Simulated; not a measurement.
## TaRu, mode at Γ of 83.2i cm⁻¹, pattern of space group no. 38: energy from the parent against largest atomic shift, fitted and tested on a withheld row

System: TaRu, mode at Γ of 83.2i cm⁻¹, pattern of space group no. 38, 4 Ta and 4 Ru in the cell. Cell as run: a = 7.359, b = 7.359, c = 3.020 Å, angles 90.0, 90.0, 130.7°, 8 atoms. From the study “TaRu in Cmmm, a phase reached by a soft mode: following an unstable mode”.

Method: DFT PBEsol, scalar-relativistic, plane waves, PAW; PAW set soft_1. Settings shared by all rows: cutoff 420 eV, 6×6×12 k-mesh, Methfessel-Paxton occupations, smearing width 0.2 eV. Each path keeps the symmetry of its pattern, so a lower phase may lie along a pattern not tried. Spin-orbit coupling is left out, which can matter for the heavy elements here.

Computed values, one withheld:

| largest atomic shift (Å) | energy from the parent (meV/atom) |
| --- | --- |
| 0 | 0.00 |
| 0.04 | -0.48 |
| 0.08 | ? |
| 0.14 | -2.94 |
| 0.22 | 0.90 |
| 0.32 | 22.66 |

Choose a law, fit it, and give the withheld energy from the parent (largest atomic shift = 0.08 Å).

**Law.** Measured from the parent, where it is zero, the energy is expanded in even powers of the amplitude, as for a mode whose two signs are alike. In symbols, E = c2 u² + c4 u⁴ + c6 u⁶, with energy from the parent in meV/atom.

**Fit.** Least squares on 4 rows gives c2 = -289.46, c4 = 7600.11 and c6 = -25511.1.

| largest atomic shift (Å) | computed | fit | computed − fit |
| --- | --- | --- | --- |
| 0.04 | -0.48 | -0.444 | -0.036 |
| 0.14 | -2.94 | -2.946 | 0.006 |
| 0.22 | 0.90 | 0.901 | -0.001 |
| 0.32 | 22.66 | 22.660 | 0.000 |

The quadratic term is negative, so the parent is unstable along this mode; the fit's minimum lies at u = 0.146 Å, 2.96 meV/atom down.

**Prediction.** At largest atomic shift = 0.08 Å the law predicts -1.548 meV/atom. The computed value is -1.63 meV/atom, 0.082 below the prediction. The row lies between fitted rows, so this is an interpolation.

Wall times in the study that this comes from, which may hold more runs than are used here (PBEsol, TaRu, cutoff 420 eV), all on 4 threads of Intel Xeon Platinum 8488C (Sapphire Rapids), shared host:

| run | atoms | k-mesh | q-mesh | runs | wall time |
| --- | --- | --- | --- | --- | --- |
| SCF | 2 | 6×6×6 to 16×16×16 | – | 3 | 1.2 to 1.4 s each |
| cell relaxation | 2 | 6×6×6 to 16×16×16 | – | 3 | 1.5 to 4.1 s each |
| DFPT phonons | 2 | 16×16×16 | various | 4 | 12 s to 6.5 min each |
| SCF | 8 | 12×6×6 to 10×10×10 | – | 17 | 7.5 to 14 s each |
| cell relaxation | 8 | 12×6×6 to 10×10×10 | – | 4 | 17 s to 1.9 min each |
| DFPT phonons | 8 | 6×6×12 to 9×9×9 | – | 2 | 5.9 to 13 min each |

[Hosts, paths, dates, database ids (printed as entryN), source tags and the programs' standing remarks are cut or masked in the printed files.]
